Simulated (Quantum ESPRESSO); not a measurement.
# PtS2 (P-3m1): functionals and potentials for phonons, part 5 of 7

Aim: how far do the phonons of PtS2 (P-3m1) hang on the functional and the potentials?

Quantum ESPRESSO 7.5; DFT LDA, scalar-relativistic, plane waves, PseudoDojo norm-conserving pseudopotentials.

So far, frequency from linear response (cm⁻¹): step 11 (a frozen mode, PBEsol, PseudoDojo NC) 329; step 12 (check by a frozen phonon, PBEsol, PseudoDojo NC) 298; step 18 (check by a frozen phonon, PBE+D3(BJ), GBRV ultrasoft) 334; step 19 (a frozen mode, PBE+D3(BJ), GBRV ultrasoft) 296.

### 21. Self-consistent run for the response, Wu-Cohen GGA, GBRV ultrasoft

Level of this step: DFT Wu-Cohen GGA, scalar-relativistic, plane waves, GBRV ultrasoft pseudopotentials (Quantum ESPRESSO).

scf.in reads:

```
&control
   calculation = 'scf'
   prefix = 'x'
   outdir = './tmp'
   pseudo_dir = './pseudo'
   tprnfor = .true.
   tstress = .true.
/
&system
   ibrav = 0
   nat = 3
   ntyp = 2
   ecutwfc = 40.0
   ecutrho = 240.0
   input_dft = 'wc'
   occupations = 'smearing'
   smearing = 'mv'
   degauss = 0.02
/
&electrons
   conv_thr = 1.0d-12
   mixing_beta = 0.7
   electron_maxstep = 100
/
ATOMIC_SPECIES
 Pt    195.0840  Pt.upf
 S      32.0600  S.upf
CELL_PARAMETERS angstrom
     3.581154228    0.000000000    0.000000000
    -1.790577114    3.101370537    0.000000000
     0.000000000    0.000000000    4.684336647
ATOMIC_POSITIONS crystal
 Pt     0.000000000   0.000000000   0.000000000
 S      0.333333333   0.666666667   0.256070525
 S      0.666666667   0.333333333   0.743929475
K_POINTS automatic
 9 9 6 0 0 0
```

Launch:

```console
> OMP_NUM_THREADS=1 mpirun -n 8 pw.x -nk 8 -in scf.in > scf.out
```

The log of the run:

```text
[banners, grids, parts of the stress and lines that vanish by symmetry left out]
[banner, memory and clock lines left out]
Program PWSCF v.7.5

[...]
Exchange-correlation= WC
                           (   1   4  11   4   0   0   0)
[...]
kinetic-energy cutoff     =      40.0000  Ry
     charge density cutoff     =     240.0000  Ry
     scf convergence threshold =      1.0E-12
[...]
Exchange-correlation= WC
                           (   1   4  11   4   0   0   0)
[...]
12 Sym. Ops., with inversion, found
[...]
number of k points=    62  Marzari-Vanderbilt smearing, width (Ry)=  0.0200
[...]
End of self-consistent calculation
[...]
the Fermi energy is    11.8904 ev
!    total energy              =    -258.74063511 Ry
[...]
convergence has been achieved in  13 iterations
[...]
atom    1 type  1   force =     0.00000000    0.00000000    0.00000000
     atom    2 type  2   force =     0.00000000    0.00000000    0.00001720
     atom    3 type  2   force =     0.00000000    0.00000000   -0.00001720
     Total force =     0.000024     Total SCF correction =     0.000002
[...]
total   stress  (Ry/bohr**3)                   (kbar)     P=       -1.96
[...]
XML data file, charge density, pseudopotentials, collected wavefunctions
```

Wall time 7.2 s (8 MPI ranks of Arm Neoverse V1, shared host); 57 s of CPU time.

This step gave:

* pressure: -0.1957 GPa

### 22. Linear response at Γ, Wu-Cohen GGA, GBRV ultrasoft

It starts from a fresh copy of the ground state of step 21.

ph.in reads:

```
phonons
&inputph
   prefix = 'x'
   outdir = './tmp'
   fildyn = 'g.dyn'
   tr2_ph = 1.0d-18
   alpha_mix(1) = 0.4
   nmix_ph = 8
/
0.000000000000 0.000000000000 0.000000000000
```

Launch:

```console
> OMP_NUM_THREADS=1 mpirun -n 8 ph.x -nk 8 -in ph.in > ph.out
```

The log of the run:

```text
[banners, grids, parts of the stress and lines that vanish by symmetry left out]
[banner, memory and clock lines left out]
Program PHONON v.7.5

[...]
Exchange-correlation= WC
                           (   1   4  11   4   0   0   0)
[...]
kinetic-energy cut-off    =      40.0000  Ry
     charge density cut-off    =     240.0000  Ry
     convergence threshold     =      1.0E-18
[...]
Exchange-correlation= WC
                           (   1   4  11   4   0   0   0)
[...]
q = (   0.0000000   0.0000000   0.0000000 )
     13 Sym.Ops. (with q -> -q+G )
     G cutoff =  278.4167  (  22027 G-vectors)     FFT grid: ( 36, 36, 45)
     G cutoff =  185.6111  (  12041 G-vectors)  smooth grid: ( 27, 27, 36)
     number of k points=    62  Marzari-Vanderbilt smearing, width (Ry)=  0.0200
[...]
Mode symmetry, D_3d (-3m)  point group:
[...]
Representation #   1 mode #   1
[...]
End of self-consistent calculation
[...]
Convergence has been achieved
     Representation #   6 modes #   8   9
[...]
End of self-consistent calculation
     Convergence has been achieved
[...]
q = (    0.000000000   0.000000000   0.000000000 )
[...]
freq (    1) =      -0.241851 [THz] =      -8.067265 [cm-1]
     freq (    2) =      -0.030071 [THz] =      -1.003051 [cm-1]
     freq (    3) =      -0.030071 [THz] =      -1.003051 [cm-1]
     freq (    4) =       8.852847 [THz] =     295.299187 [cm-1]
     freq (    5) =       8.852847 [THz] =     295.299187 [cm-1]
     freq (    6) =       9.155069 [THz] =     305.380224 [cm-1]
     freq (    7) =       9.155069 [THz] =     305.380225 [cm-1]
     freq (    8) =       9.579680 [THz] =     319.543726 [cm-1]
     freq (    9) =       9.859007 [THz] =     328.861086 [cm-1]
[...]
Mode symmetry, D_3d (-3m)  point group:
     freq (   1-   1) =         -8.1  [cm-1]   --> A_2u L_2'       I
     freq (   2-   3) =         -1.0  [cm-1]   --> E_u  L_3'       I
     freq (   4-   5) =        295.3  [cm-1]   --> E_g  L_3        R
     freq (   6-   7) =        305.4  [cm-1]   --> E_u  L_3'       I
     freq (   8-   8) =        319.5  [cm-1]   --> A_2u L_2'       I
     freq (   9-   9) =        328.9  [cm-1]   --> A_1g L_1        R
```

It took 2.7 min on 8 MPI ranks; 21 min of CPU time.

Read from the output:

```yaml
largest_acoustic_frequency_at_the_zone_centre_before_the_sum_rule: -8.07 cm⁻¹
highest_optical_zone_centre_mode_no_lo_to_term: 328.9 cm⁻¹
lowest_optical_zone_centre_mode: 295.3 cm⁻¹
```

The acoustic modes at Γ come out as far as 8.1 cm⁻¹ from zero, where they should vanish, a small numerical error.

### 23. Modes with the sum rule, Wu-Cohen GGA, GBRV ultrasoft

dynmat.in reads:

```
&input
   fildyn = 'g.dyn'
   asr = 'crystal'
   fileig = 'dynmat.eig'
/
```

Launch:

```console
> dynmat.x -in dynmat.in > dynmat.out
```

The log of the run:

```text
[banners, grids, parts of the stress and lines that vanish by symmetry left out]
[banner, memory and clock lines left out]
Program DYNMAT v.7.5

     Reading Dynamical Matrix from file g.dyn
     ...Force constants read
     ...epsilon and Z* not read (not found on file)
     Acoustic Sum Rule: || Z*(ASR) - Z*(orig)|| =    0.000000E+00
     Acoustic Sum Rule: ||dyn(ASR) - dyn(orig)||=    5.432173E-04
     A direction for q was not specified:TO-LO splitting will be absent

     Polarizability (A^3 units)
     multiply by 1.000000 for Clausius-Mossotti correction
         0.000000    0.000000    0.000000
         0.000000    0.000000    0.000000
         0.000000    0.000000    0.000000

     IR activities are in (D/A)^2/amu units

# mode   [cm-1]    [THz]      IR
    1     -0.00   -0.0000    0.0000
    2     -0.00   -0.0000    0.0000
[...]
8    319.76    9.5862    0.0000
    9    328.86    9.8590    0.0000

[end of the log left out, with the tail of the file of modes that dynmat.x writes under the same name]
```

The job ended after 0.45 s (1 thread).

Unit eigenvectors of the mass-weighted matrix after the sum rule; no LO-TO term. The modes at Γ (shares of kinetic energy by element, %):

```csv
mode,frequency (cm⁻¹),symmetry,Pt %,S %
1,0.0,acoustic,75,25
2,0.0,acoustic,75,25
3,0.0,acoustic,75,25
4,295.3,Eg,0,100
5,295.3,Eg,0,100
6,305.4,Eu,25,75
7,305.4,Eu,25,75
8,319.8,A2u,25,75
9,328.9,A1g,0,100
```

With Wu-Cohen GGA and GBRV ultrasoft the highest optical mode lies at 329 cm⁻¹, -2.3 % from the first level, in a cell 4.2 % larger.

### 24. A frozen mode, Wu-Cohen GGA, GBRV ultrasoft

The atoms are moved along one mode, by 0.015 Å at most in any Cartesian component, and the restoring forces give its frequency without the response code: a check of the response kernel of this functional.

frozen.in reads:

```
&control
   calculation = 'scf'
   prefix = 'x'
   outdir = './tmp'
   pseudo_dir = './pseudo'
   tprnfor = .true.
/
&system
   ibrav = 0
   nat = 3
   ntyp = 2
   ecutwfc = 40.0
   ecutrho = 240.0
   input_dft = 'wc'
   occupations = 'smearing'
   smearing = 'mv'
   degauss = 0.02
/
&electrons
   conv_thr = 1.0d-11
   mixing_beta = 0.7
   electron_maxstep = 100
/
ATOMIC_SPECIES
 Pt    195.0840  Pt.upf
 S      32.0600  S.upf
CELL_PARAMETERS angstrom
     3.581154228    0.000000000    0.000000000
    -1.790577114    3.101370537    0.000000000
     0.000000000    0.000000000    4.684336647
ATOMIC_POSITIONS crystal
 Pt     0.000000000   0.000000000   0.000000000
 S      0.333333333   0.666666667   0.259272686
 S      0.666666667   0.333333333   0.740727314
K_POINTS automatic
 9 9 6 0 0 0
```

Launch:

```console
> OMP_NUM_THREADS=1 mpirun -n 8 pw.x -nk 8 -in frozen.in > frozen.out
```

The log of the run:

```text
[banners, grids, parts of the stress and lines that vanish by symmetry left out]
[banner, memory and clock lines left out]
Program PWSCF v.7.5

[...]
Exchange-correlation= WC
                           (   1   4  11   4   0   0   0)
[...]
kinetic-energy cutoff     =      40.0000  Ry
     charge density cutoff     =     240.0000  Ry
     scf convergence threshold =      1.0E-11
[...]
Exchange-correlation= WC
                           (   1   4  11   4   0   0   0)
[...]
12 Sym. Ops., with inversion, found
[...]
number of k points=    62  Marzari-Vanderbilt smearing, width (Ry)=  0.0200
[...]
End of self-consistent calculation
[...]
the Fermi energy is    11.8754 ev
!    total energy              =    -258.74042664 Ry
[...]
convergence has been achieved in  13 iterations
[...]
atom    1 type  1   force =     0.00000000   -0.00000000    0.00000000
     atom    2 type  2   force =     0.00000000    0.00000000   -0.00734731
     atom    3 type  2   force =     0.00000000    0.00000000    0.00734731
     Total force =     0.010391     Total SCF correction =     0.000002

     XML data file, charge density, pseudopotentials, collected wavefunctions
```

The job ended after 7 s (8 MPI ranks).

Read from the output:

```yaml
frequency_from_the_forces: 327.2 cm⁻¹
frequency_from_linear_response: 328.9 cm⁻¹
```

The forces give 327.2 cm⁻¹ against 328.9 cm⁻¹ from linear response after the sum rule.

### 25. A frozen mode, Wu-Cohen GGA, GBRV ultrasoft

The atoms are moved along one mode, by 0.015 Å at most in any Cartesian component, and the restoring forces give its frequency without the response code: a check of the response kernel of this functional.

frozen.in, as its differences from that of step 24:

```diff
@@ -32,4 +32,4 @@
  Pt     0.000000000   0.000000000   0.000000000
- S      0.333333333   0.666666667   0.259272686
- S      0.666666667   0.333333333   0.740727314
+ S      0.339901854   0.671503238   0.256070525
+ S      0.660098146   0.328496762   0.743929475
 K_POINTS automatic
```

The log of the run:

```text
[banners, grids, parts of the stress and lines that vanish by symmetry left out]
[banner, memory and clock lines left out]
Program PWSCF v.7.5

[...]
Exchange-correlation= WC
                           (   1   4  11   4   0   0   0)
[...]
kinetic-energy cutoff     =      40.0000  Ry
     charge density cutoff     =     240.0000  Ry
     scf convergence threshold =      1.0E-11
[...]
Exchange-correlation= WC
                           (   1   4  11   4   0   0   0)
[...]
2 Sym. Ops., with inversion, found
[...]
number of k points=   244  Marzari-Vanderbilt smearing, width (Ry)=  0.0200
[...]
End of self-consistent calculation
[...]
the Fermi energy is    11.8901 ev
!    total energy              =    -258.74029456 Ry
[...]
convergence has been achieved in  13 iterations
[...]
atom    1 type  1   force =     0.00000000    0.00000000    0.00000000
     atom    2 type  2   force =    -0.00613947   -0.00599310    0.00031361
     atom    3 type  2   force =     0.00613947    0.00599310   -0.00031361
     Total force =     0.012142     Total SCF correction =     0.000002

     XML data file, charge density, pseudopotentials, collected wavefunctions
```

Run time: 22 s. Hardware: 8 MPI ranks.

Read from the output:

* frequency from the forces: 297.6 cm⁻¹
* frequency from linear response: 295.3 cm⁻¹

The forces give 297.6 cm⁻¹ against 295.3 cm⁻¹ from linear response after the sum rule.

### 26. Relaxing the cell and atoms, vdW-DF-cx, GBRV ultrasoft

The potential files stay those of the level before; they were made for another functional, which input_dft overrides.

This step: DFT vdW-DF-cx, scalar-relativistic, plane waves, GBRV ultrasoft pseudopotentials (Quantum ESPRESSO 7.5).

relax.in reads:

```
&control
   calculation = 'vc-relax'
   prefix = 'x'
   outdir = './tmp'
   pseudo_dir = './pseudo'
   tprnfor = .true.
   tstress = .true.
   forc_conv_thr = 2.0d-05
   etot_conv_thr = 1.0d-07
   nstep = 40
/
&system
   ibrav = 0
   nat = 3
   ntyp = 2
   ecutwfc = 48
   ecutrho = 288.0
   input_dft = 'vdw-df-cx'
   occupations = 'smearing'
   smearing = 'mv'
   degauss = 0.02
/
&electrons
   conv_thr = 1.0d-11
   mixing_beta = 0.7
   electron_maxstep = 100
/
&ions
/
&cell
   press_conv_thr = 0.2
/
ATOMIC_SPECIES
 Pt    195.0840  Pt.upf
 S      32.0600  S.upf
CELL_PARAMETERS angstrom
     3.559536824    0.000000000    0.000000000
    -1.779768412    3.082649316    0.000000000
     0.000000000    0.000000000    4.549007616
ATOMIC_POSITIONS crystal
 Pt     0.000000000   0.000000000   0.000000000
 S      0.333333333   0.666666667   0.260779241
 S      0.666666667   0.333333333   0.739220759
K_POINTS automatic
 9 9 6 0 0 0
```

Launch:

```console
> OMP_NUM_THREADS=1 mpirun -n 8 pw.x -nk 8 -in relax.in > relax.out
```

The log of the run:

```text
[banners, grids, parts of the stress and lines that vanish by symmetry left out]
[banner, memory and clock lines left out]
Program PWSCF v.7.5

[...]
Exchange-correlation= VDW-DF-CX
                           (   1   4  27   0   1   0   0)
[...]
kinetic-energy cutoff     =      48.0000  Ry
     charge density cutoff     =     288.0000  Ry
     scf convergence threshold =      1.0E-11
[...]
energy convergence thresh.=      1.0E-07
     force convergence thresh. =      2.0E-05
     press convergence thresh. =      2.0E-01
     Exchange-correlation= VDW-DF-CX
                           (   1   4  27   0   1   0   0)
[...]
12 Sym. Ops., with inversion, found
[...]
number of k points=    62  Marzari-Vanderbilt smearing, width (Ry)=  0.0200
[...]
End of self-consistent calculation
[...]
Exchange-correlation= VDW-DF-CX
                           (   1   4  27   0   1   0   0)
[...]
12 Sym. Ops., with inversion, found
[...]
number of k points=    62  Marzari-Vanderbilt smearing, width (Ry)=  0.0200
[...]
c_bands:  1 eigenvalues not converged
     c_bands:  1 eigenvalues not converged
[...]
End of self-consistent calculation
[...]
the Fermi energy is    11.8620 ev
!    total energy              =    -258.62746409 Ry
[...]
convergence has been achieved in  16 iterations
[...]
atom    1 type  1   force =     0.00000000    0.00000000    0.00000000
     atom    2 type  2   force =     0.00000000   -0.00000000    0.00000684
     atom    3 type  2   force =     0.00000000   -0.00000000   -0.00000684
     Total force =     0.000010     Total SCF correction =     0.000000
[...]
total   stress  (Ry/bohr**3)                   (kbar)     P=        0.43
[...]
XML data file, charge density, pseudopotentials, collected wavefunctions
```

Run time: 1.8 min. Hardware: 8 MPI ranks.

Step by step:

```csv
step,energy less that of the first step (eV),largest force (eV/Å),volume (Å³)
1,0.0000,0.3564,49.92
2,-0.0207,0.0332,51.14
3,-0.0210,0.0383,51.19
4,-0.0214,0.0411,51.26
5,-0.0221,0.0407,51.35
6,-0.0228,0.0376,51.50
7,-0.0235,0.0300,51.73
8,-0.0238,0.0195,51.96
9,-0.0238,0.0146,52.02
10,-0.0238,0.0048,52.07
11,-0.0239,0.0007,52.07
12,-0.0239,0.0001,52.06
13,-0.0252,0.0002,52.06
```

```
conventional cell, symmetrised  before  after  change
                         a (Å)   3.560  3.580  +0.6 %
                         b (Å)   3.560  3.580  +0.6 %
                         c (Å)   4.549  4.689  +3.1 %
              volume (Å³/atom)   16.64  17.35  +4.3 %
```

The atoms that moved most (Å, as changes of fractional coordinates times the final cell):

| atom | dx | dy | dz | length |
| --- | --- | --- | --- | --- |
| S2 | 0.000 | 0.000 | -0.014 | 0.014 |
| S3 | 0.000 | 0.000 | 0.014 | 0.014 |

The relaxed structure:

```
CELL_PARAMETERS angstrom
3.58036 0.00000 0.00000
-1.79018 3.10068 0.00000
0.00000 0.00000 4.68920
ATOMIC_POSITIONS crystal
Pt 0.00000 0.00000 0.00000
S 0.33333 0.66667 0.25775
S 0.66667 0.33333 0.74225
```

Numbers from this step:

* volume per atom: 17.35 Å³
* pressure: 0.04267 GPa

The volume changes by +4.3 % from the cell with which this run began.

### 27. Ground state, vdW-DF-cx, GBRV ultrasoft

scf.in reads:

```
&control
   calculation = 'scf'
   prefix = 'x'
   outdir = './tmp'
   pseudo_dir = './pseudo'
   tprnfor = .true.
   tstress = .true.
/
&system
   ibrav = 0
   nat = 3
   ntyp = 2
   ecutwfc = 40.0
   ecutrho = 240.0
   input_dft = 'vdw-df-cx'
   occupations = 'smearing'
   smearing = 'mv'
   degauss = 0.02
/
&electrons
   conv_thr = 1.0d-12
   mixing_beta = 0.7
   electron_maxstep = 100
/
ATOMIC_SPECIES
 Pt    195.0840  Pt.upf
 S      32.0600  S.upf
CELL_PARAMETERS angstrom
     3.580359288    0.000000000    0.000000000
    -1.790179644    3.100682098    0.000000000
     0.000000000    0.000000000    4.689198713
ATOMIC_POSITIONS crystal
 Pt     0.000000000   0.000000000   0.000000000
 S      0.333333333   0.666666667   0.257746510
 S      0.666666667   0.333333333   0.742253490
K_POINTS automatic
 9 9 6 0 0 0
```

Launch:

```console
> OMP_NUM_THREADS=1 mpirun -n 8 pw.x -nk 8 -in scf.in > scf.out
```

The log of the run:

```text
[banners, grids, parts of the stress and lines that vanish by symmetry left out]
[banner, memory and clock lines left out]
Program PWSCF v.7.5

[...]
Exchange-correlation= VDW-DF-CX
                           (   1   4  27   0   1   0   0)
[...]
kinetic-energy cutoff     =      40.0000  Ry
     charge density cutoff     =     240.0000  Ry
     scf convergence threshold =      1.0E-12
[...]
Exchange-correlation= VDW-DF-CX
                           (   1   4  27   0   1   0   0)
[...]
12 Sym. Ops., with inversion, found
[...]
number of k points=    62  Marzari-Vanderbilt smearing, width (Ry)=  0.0200
[...]
End of self-consistent calculation
[...]
the Fermi energy is    11.8620 ev
!    total energy              =    -258.62589764 Ry
[...]
convergence has been achieved in  13 iterations
[...]
atom    1 type  1   force =     0.00000000   -0.00000000    0.00000000
     atom    2 type  2   force =    -0.00000000   -0.00000000    0.00003385
     atom    3 type  2   force =     0.00000000    0.00000000   -0.00003385
     Total force =     0.000048     Total SCF correction =     0.000000
[...]
total   stress  (Ry/bohr**3)                   (kbar)     P=       -2.47
[...]
XML data file, charge density, pseudopotentials, collected wavefunctions
```

It took 17 s on 8 MPI ranks; 2.2 min of CPU time.

Numbers from this step:

* pressure: -0.247 GPa

### 28. Zone-centre response, vdW-DF-cx, GBRV ultrasoft

It starts from a fresh copy of the ground state of step 27.

ph.in is that of step 22.

Launch:

```console
> OMP_NUM_THREADS=1 mpirun -n 8 ph.x -nk 8 -in ph.in > ph.out
```

The log of the run:

```text
[banners, grids, parts of the stress and lines that vanish by symmetry left out]
[banner, memory and clock lines left out]
Program PHONON v.7.5

[...]
Exchange-correlation= VDW-DF-CX
                           (   1   4  27   0   1   0   0)
[...]
kinetic-energy cut-off    =      40.0000  Ry
     charge density cut-off    =     240.0000  Ry
     convergence threshold     =      1.0E-18
[...]
Exchange-correlation= VDW-DF-CX
                           (   1   4  27   0   1   0   0)
[...]
q = (   0.0000000   0.0000000   0.0000000 )
     13 Sym.Ops. (with q -> -q+G )
     G cutoff =  278.2931  (  22027 G-vectors)     FFT grid: ( 36, 36, 45)
     G cutoff =  185.5287  (  12053 G-vectors)  smooth grid: ( 27, 27, 36)
     number of k points=    62  Marzari-Vanderbilt smearing, width (Ry)=  0.0200
[...]
Mode symmetry, D_3d (-3m)  point group:
[...]
Representation #   1 mode #   1
[...]
Convergence has been achieved
     Representation #   6 modes #   8   9
[...]
End of self-consistent calculation
     Convergence has been achieved
[...]
q = (    0.000000000   0.000000000   0.000000000 )
[...]
freq (    1) =       0.456507 [THz] =      15.227438 [cm-1]
     freq (    2) =       0.456507 [THz] =      15.227438 [cm-1]
     freq (    3) =       0.730421 [THz] =      24.364215 [cm-1]
     freq (    4) =       8.842878 [THz] =     294.966654 [cm-1]
     freq (    5) =       8.842878 [THz] =     294.966654 [cm-1]
     freq (    6) =       9.123242 [THz] =     304.318595 [cm-1]
     freq (    7) =       9.123242 [THz] =     304.318595 [cm-1]
     freq (    8) =       9.556822 [THz] =     318.781271 [cm-1]
     freq (    9) =       9.942125 [THz] =     331.633578 [cm-1]
[...]
Mode symmetry, D_3d (-3m)  point group:
     freq (   1-   2) =         15.2  [cm-1]   --> E_u  L_3'       I
     freq (   3-   3) =         24.4  [cm-1]   --> A_2u L_2'       I
     freq (   4-   5) =        295.0  [cm-1]   --> E_g  L_3        R
     freq (   6-   7) =        304.3  [cm-1]   --> E_u  L_3'       I
     freq (   8-   8) =        318.8  [cm-1]   --> A_2u L_2'       I
     freq (   9-   9) =        331.6  [cm-1]   --> A_1g L_1        R
```

The job ended after 3.4 min (8 MPI ranks).

This step gave:

```
largest acoustic frequency at the zone centre before the sum rule : 24.36 cm⁻¹
highest optical zone-centre mode (no LO-TO term)                  : 331.6 cm⁻¹
lowest optical zone-centre mode                                   : 295.0 cm⁻¹
```

The acoustic modes at Γ come out as far as 24.4 cm⁻¹ from zero, where they should vanish, a sizeable error of basis and grid or of the response kernel of this functional.

(Continued in part 6 of 7.)

[Host names and launcher messages were left out of these logs when they were recorded.]

[Logs are printed without paths, hosts, clocks, repeated set-up lines and the standing remarks that a program may print on its own settings, such as how far it seeks lower states.]

[Hosts, paths, dates, database ids (printed as entryN), source tags and the programs' standing remarks are cut or masked in the printed files.]
